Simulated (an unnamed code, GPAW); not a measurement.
# NaNiCl3 (model structure): what the settings do to the optical spectrum, part 2 of 2

How far do the settings move the optical read-outs of NaNiCl3 (model structure)? The structure is a model built here, which may or may not match a known phase. It was built so: All F replaced by Cl and K replaced by Na in the Pm-3m structure of KNiF3. The cell is first relaxed with the unnamed code.

GPAW 26.7.0; DFT, RPBE, plane-wave PAW (GPAW data sets), scalar-relativistic, RPA, optical limit.

So far. Step 3 (Ground state): There are states at the Fermi level within the smearing, so the occupations stay smeared and the carriers get a Drude term.

## (8) A changed input

In this try the input is made faulty on purpose, to show what that does.

Input file df.py:

```python
from gpaw.response.df import DielectricFunction

df = DielectricFunction('full.gpw', frequencies={'type': 'nonlinear', 'domega0': 0.03, 'omega2': 8},
                        ecut=50,
                        eta=0.005,
                        nbands=60,
                        rate=0.1,
                        txt='df.txt')
for direction in ['x']:
    df.get_dielectric_function(xc='RPA', direction=direction, filename=f'df_{direction}.csv')
```

On the command line:

```
OMP_NUM_THREADS=1 python df.py
```

Log:

```text
Using integrator: PointIntegrator
NonLinearFrequencyDescriptor(from 0.000 to 90.926 eV, 532 points)
Nonperiodic BCs:  [False False False]
Using integrator: PointIntegrator
NonLinearFrequencyDescriptor(from 0.000 to 90.926 eV, 532 points)
Nonperiodic BCs:  [False False False]
Using integrator: PointIntegrator

Calculating chi0 body with:
    Ground state adapter containing:
    Number of spins: 2
    Number of kpoints: 512
    Number of irreducible kpoints: 35
    Number of completely occupied states: 18
    Number of partially occupied states: 23

    Linear response parametrization:
    q_c: [0.0, 0.0, 0.0]
    Number of frequency points: 532
    Planewave cutoff: 50.0
    Number of bands: 60
    Number of planewaves: 81
    Broadening (eta): 0.005

Integrating chi0 body.

Symmetries of q_c:
    Direct symmetries (Uq -> q): 48
    Indirect symmetries (TUq -> q): 0
In total 48 allowed symmetries.

35 groups of equivalent kpoints. 93.1640625% reduction.

Integral kind: spectral function

Calculating chi0 optical extensions with:
    Ground state adapter containing:
    Number of spins: 2
    Number of kpoints: 512
    Number of irreducible kpoints: 35
    Number of completely occupied states: 18
    Number of partially occupied states: 23

    Linear response parametrization:
    Number of frequency points: 532
    Planewave cutoff: 50.0
    Number of bands: 60
    Number of planewaves: 81
    Broadening (eta): 0.005
Integrating chi0 head and wings.

Symmetries of q_c:
    Direct symmetries (Uq -> q): 48
    Indirect symmetries (TUq -> q): 0
In total 48 allowed symmetries.

35 groups of equivalent kpoints. 93.1640625% reduction.

Integral kind: spectral function wings

Calculating drude chi0 with:
    Number of frequency points:532
    Plasma frequency decay rate: 0.1 eV

    Ground state adapter containing:
    Number of spins: 2
    Number of kpoints: 512
    Number of irreducible kpoints: 35
    Number of completely occupied states: 18
    Number of partially occupied states: 23

Symmetries of q_c:
    Direct symmetries (Uq -> q): 48
    Indirect symmetries (TUq -> q): 0
In total 48 allowed symmetries.

35 groups of equivalent kpoints. 93.1640625% reduction.

Integral kind: intraband
Plasma frequency:
[[2.4-0.j 0. +0.j 0. +0.j]
 [0. +0.j 2.4-0.j 0. +0.j]
 [0. +0.j 0. +0.j 2.4-0.j]]
```

The run finished. A setting was moved off its sound value on purpose, so it serves as a test and not as the result.

The fault put into the input: a broadening far under the mesh's level spacing.

The base run's input doesn't have this fault.

The Im ε has structure finer than the step of the table below, so its rows give means over 0.5 eV, whole bins alone (the curve runs from 0.305 to 23.7 eV). Peaks (eV: height): sound run 3.98: 1.72, 4.52: 1.85, 5.77: 1.71, 8.96: 2.55, 10.52: 2.83; this run 0.46: 29.6, 0.62: 26.7.

The runs together. The Im ε by photon energy; means over each step:

| photon energy (eV) | sound run | this run |
| --- | --- | --- |
| 1.0 | 3.23 | 2.55 |
| 1.5 | 1.40 | 1.29 |
| 2.0 | 1.38 | 1.47 |
| 2.5 | 0.985 | 0.935 |
| 3.0 | 0.621 | 0.603 |
| 3.5 | 0.560 | 0.352 |
| 4.0 | 1.40 | 1.57 |
| 4.5 | 1.48 | 1.51 |
| 5.0 | 1.27 | 1.27 |
| 5.5 | 1.44 | 1.43 |
| 6.0 | 1.40 | 1.52 |
| 6.5 | 1.18 | 1.16 |
| 7.0 | 1.13 | 1.05 |
| 7.5 | 1.39 | 1.38 |
| 8.0 | 1.68 | 1.69 |
| 8.5 | 2.18 | 2.27 |
| 9.0 | 2.46 | 2.56 |
| 9.5 | 2.37 | 2.41 |
| 10.0 | 2.49 | 2.49 |
| 10.5 | 2.76 | 2.93 |
| 11.0 | 2.35 | 2.38 |
| 11.5 | 1.87 | 1.84 |
| 12.0 | 1.69 | 1.63 |
| 12.5 | 1.75 | 1.83 |
| 13.0 | 1.54 | 1.55 |
| 13.5 | 1.23 | 1.17 |
| 14.0 | 1.15 | 1.17 |
| 14.5 | 1.02 | 0.987 |
| 15.0 | 1.03 | 0.999 |
| 15.5 | 1.15 | 1.16 |
| 16.0 | 1.18 | 1.21 |
| 16.5 | 1.05 | 1.06 |
| 17.0 | 0.869 | 0.824 |
| 17.5 | 1.00 | 1.05 |
| 18.0 | 0.858 | 0.875 |
| 18.5 | 0.644 | 0.604 |
| 19.0 | 0.626 | 0.627 |
| 19.5 | 0.562 | 0.549 |
| 20.0 | 0.520 | 0.509 |
| 20.5 | 0.509 | 0.492 |
| 21.0 | 0.569 | 0.587 |
| 21.5 | 0.495 | 0.481 |
| 22.0 | 0.507 | 0.513 |
| 22.5 | 0.492 | 0.493 |
| 23.0 | 0.437 | 0.430 |

## (9) Tetrahedron sum

Another way to do the sum over the zone.

Edit df.py of step 8 so:

```diff
@@ -4,4 +4,5 @@
                         ecut=50,
-                        eta=0.005,
+                        eta=0.1,
                         nbands=60,
+                        integrationmode='tetrahedron integration',
                         rate=0.1,
```

On the command line:

```
OMP_NUM_THREADS=1 python df.py
```

Log:

```text
Using integrator: TetrahedronIntegrator
NonLinearFrequencyDescriptor(from 0.000 to 90.926 eV, 532 points)
Nonperiodic BCs:  [False False False]
Using integrator: TetrahedronIntegrator
NonLinearFrequencyDescriptor(from 0.000 to 90.926 eV, 532 points)
Nonperiodic BCs:  [False False False]
Using integrator: TetrahedronIntegrator

Calculating chi0 body with:
    Ground state adapter containing:
    Number of spins: 2
    Number of kpoints: 512
    Number of irreducible kpoints: 35
    Number of completely occupied states: 18
    Number of partially occupied states: 23

[...]
In total 48 allowed symmetries.

35 groups of equivalent kpoints. 93.1640625% reduction.

Calculating drude chi0 with:
    Number of frequency points:532
    Plasma frequency decay rate: 0.1 eV

    Ground state adapter containing:
    Number of spins: 2
    Number of kpoints: 512
    Number of irreducible kpoints: 35
    Number of completely occupied states: 18
    Number of partially occupied states: 23

Symmetries of q_c:
    Direct symmetries (Uq -> q): 48
    Indirect symmetries (TUq -> q): 0
In total 48 allowed symmetries.

35 groups of equivalent kpoints. 93.1640625% reduction.

Plasma frequency:
[[2.75+0.j 0.  -0.j 0.  +0.j]
 [0.  +0.j 2.75+0.j 0.  +0.j]
 [0.  +0.j 0.  +0.j 2.75+0.j]]
```

The tetrahedron sum gives smoother curves; where it departs from the point sum, at least one of the two isn't converged on this mesh.

The Im ε has structure finer than the step of the table below, so its rows give means over 0.5 eV, whole bins alone (the curve runs from 0.305 to 23.7 eV). Peaks (eV: height): base run 3.98: 1.72, 4.52: 1.85, 5.77: 1.71, 8.96: 2.55, 10.52: 2.83; tetrahedron sum 3.98: 1.53, 4.52: 1.60, 5.82: 1.57, 10.52: 2.74.

The runs together. Im ε against photon energy; means over each step:

| photon energy (eV) | base run | tetrahedron sum |
| --- | --- | --- |
| 1.0 | 3.23 | 4.00 |
| 1.5 | 1.40 | 1.54 |
| 2.0 | 1.38 | 1.44 |
| 2.5 | 0.985 | 1.08 |
| 3.0 | 0.621 | 0.596 |
| 3.5 | 0.560 | 0.582 |
| 4.0 | 1.40 | 1.37 |
| 4.5 | 1.48 | 1.45 |
| 5.0 | 1.27 | 1.26 |
| 5.5 | 1.44 | 1.38 |
| 6.0 | 1.40 | 1.47 |
| 6.5 | 1.18 | 1.19 |
| 7.0 | 1.13 | 1.15 |
| 7.5 | 1.39 | 1.33 |
| 8.0 | 1.68 | 1.74 |
| 8.5 | 2.18 | 2.20 |
| 9.0 | 2.46 | 2.47 |
| 9.5 | 2.37 | 2.40 |
| 10.0 | 2.49 | 2.59 |
| 10.5 | 2.76 | 2.68 |
| 11.0 | 2.35 | 2.37 |
| 11.5 | 1.87 | 1.87 |
| 12.0 | 1.69 | 1.71 |
| 12.5 | 1.75 | 1.66 |
| 13.0 | 1.54 | 1.58 |
| 13.5 | 1.23 | 1.28 |
| 14.0 | 1.15 | 1.09 |
| 14.5 | 1.02 | 1.03 |
| 15.0 | 1.03 | 1.05 |
| 15.5 | 1.15 | 1.17 |
| 16.0 | 1.18 | 1.18 |
| 16.5 | 1.05 | 1.03 |
| 17.0 | 0.869 | 0.903 |
| 17.5 | 1.00 | 0.977 |
| 18.0 | 0.858 | 0.861 |
| 18.5 | 0.644 | 0.675 |
| 19.0 | 0.626 | 0.621 |
| 19.5 | 0.562 | 0.556 |
| 20.0 | 0.520 | 0.526 |
| 20.5 | 0.509 | 0.520 |
| 21.0 | 0.569 | 0.551 |
| 21.5 | 0.495 | 0.494 |
| 22.0 | 0.507 | 0.498 |
| 22.5 | 0.492 | 0.502 |
| 23.0 | 0.437 | 0.424 |

## (10) What came out

The carriers' damping of 0.1 eV is typed, not computed; it shapes the response at the lowest energies. The magnetic state comes from one start and need not be the lowest. The curves end at 24 eV, about where the summed bands run out. In this version of GPAW the matrix elements of the optical limit are incomplete, which can lower ε − 1 by up to a tenth where first-row anions or d states rule, and shift it by more in d metals. GPAW's carrier term has the form −ωp²/(ω + i·rate)², which damps like twice the rate and fails at low energy, so the curves leave the lowest energies out. In the base run the sum runs over mesh points 0.16 Å⁻¹ apart with no interpolation, so peaks are partly noise of the mesh, and the Drude plasma energy, a sum over the Fermi surface, isn't converged.

[Machine, clock and banner lines and Python warnings are left out of the logs.]

[Logs are printed without paths, hosts, clocks, repeated set-up lines and the standing remarks that a program may print on its own settings, such as how far it seeks lower states.]

[Hosts, paths, dates, database ids (printed as entryN), source tags and the programs' standing remarks are cut or masked in the printed files.]
